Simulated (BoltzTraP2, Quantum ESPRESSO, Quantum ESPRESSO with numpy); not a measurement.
# ZnO (zincite): Seebeck coefficient, 300 K against p-type doping, fitted and tested on a withheld row

System: ZnO (zincite), 2 Zn and 2 O in the cell, space group P6_3mc. Cell as run: a = 3.249, b = 3.249, c = 5.206 Å, angles 90.0, 90.0, 120.0°, 4 atoms. From the study “Carriers in ZnO (zincite)”.

Method: DFT PBE, scalar-relativistic, plane waves, PseudoDojo norm-conserving pseudopotentials (Quantum ESPRESSO 7.5). Settings shared by all rows: cutoff 84 Ry. Semilocal functionals usually give gaps that are too small, and light masses that are too light along with them.

Boltzmann transport in rigid bands with a constant relaxation time, without phonon drag. Mean of the diagonal.

Results; the value marked ? is withheld:

```
p-type doping (cm⁻³)  Seebeck coefficient, 300 K (μV/K)
            1.000e17                              844.2
            1.000e18                              645.9
            3.000e18                                  ?
            1.000e19                              448.1
            3.000e19                              354.9
            1.000e20                              256.2
            3.000e20                              175.2
            1.000e21                              106.5
```

Fit the rows given and predict the Seebeck coefficient, 300 K at p-type doping = 3.000e18 cm⁻³.

**Law.** For a non-degenerate semiconductor the Seebeck coefficient moves by (k/e) ln 10 = 198 μV/K for each decade of carriers, a straight line in log10 n. Only rows with |S| over 200 μV/K (a picked bound, near the onset of degeneracy) and past any maximum of |S| are used. In symbols, S = c0 + c1 log10 n, with Seebeck coefficient, 300 K in μV/K.

**Fit.** Least squares on 5 rows: the means are 18.6954 for log10 n and 509.86 for the value; the sums about the means are Sxx = 5.76362 and Sxy = -1132.3. So c1 = Sxy/Sxx = -196.456 and c0 = 509.86 − c1 × 18.6954 = 4182.68.

```
p-type doping (cm⁻³)  log10 n  computed     fit  computed − fit
            1.000e17       17     844.2  842.93            1.27
            1.000e18       18     645.9  646.47           -0.57
            1.000e19       19     448.1  450.02           -1.92
            3.000e19   19.477     354.9  356.31           -1.41
            1.000e20       20     256.2  253.56            2.64
```

The slope is -196 μV/K a decade, 99 % of the non-degenerate 198.

**Prediction.** At p-type doping = 3.000e18 cm⁻³, log10 n = 18.477, so the law predicts 552.76 μV/K. The computed value is 551.4 μV/K, 1.36 below the prediction (0.2 % of it). The row lies between fitted rows, so this is an interpolation. The miss is smaller than the rms residual of the fit, 1.71.

Measured cost of this study's runs, whether or not they are used above (Quantum ESPRESSO's pw.x, PBE, ZnO, 4 atoms, cutoff 84 Ry), all on 8 MPI ranks of Arm Neoverse N1, shared host:

| run | k-mesh | dense mesh | wall time |
| --- | --- | --- | --- |
| SCF | 6×6×4 | – | 12 s |
| SCF | 9×9×6 | – | 30 s |
| states at fixed density | 24×24×12 | 24×24×12 | 1.7 min |
| bands at fixed density | – | – | 30 s |

Each time is that of one step. Some steps read the files of earlier runs, which need not all be listed here.

[Launcher and loader lines and one remark on files are left out of these logs.]

[Logs are printed without paths, hosts, clocks, repeated set-up lines and the standing remarks that a program may print on its own settings, such as how far it seeks lower states.]

[Hosts, paths, dates, database ids (printed as entryN), source tags and the programs' standing remarks are cut or masked in the printed files.]
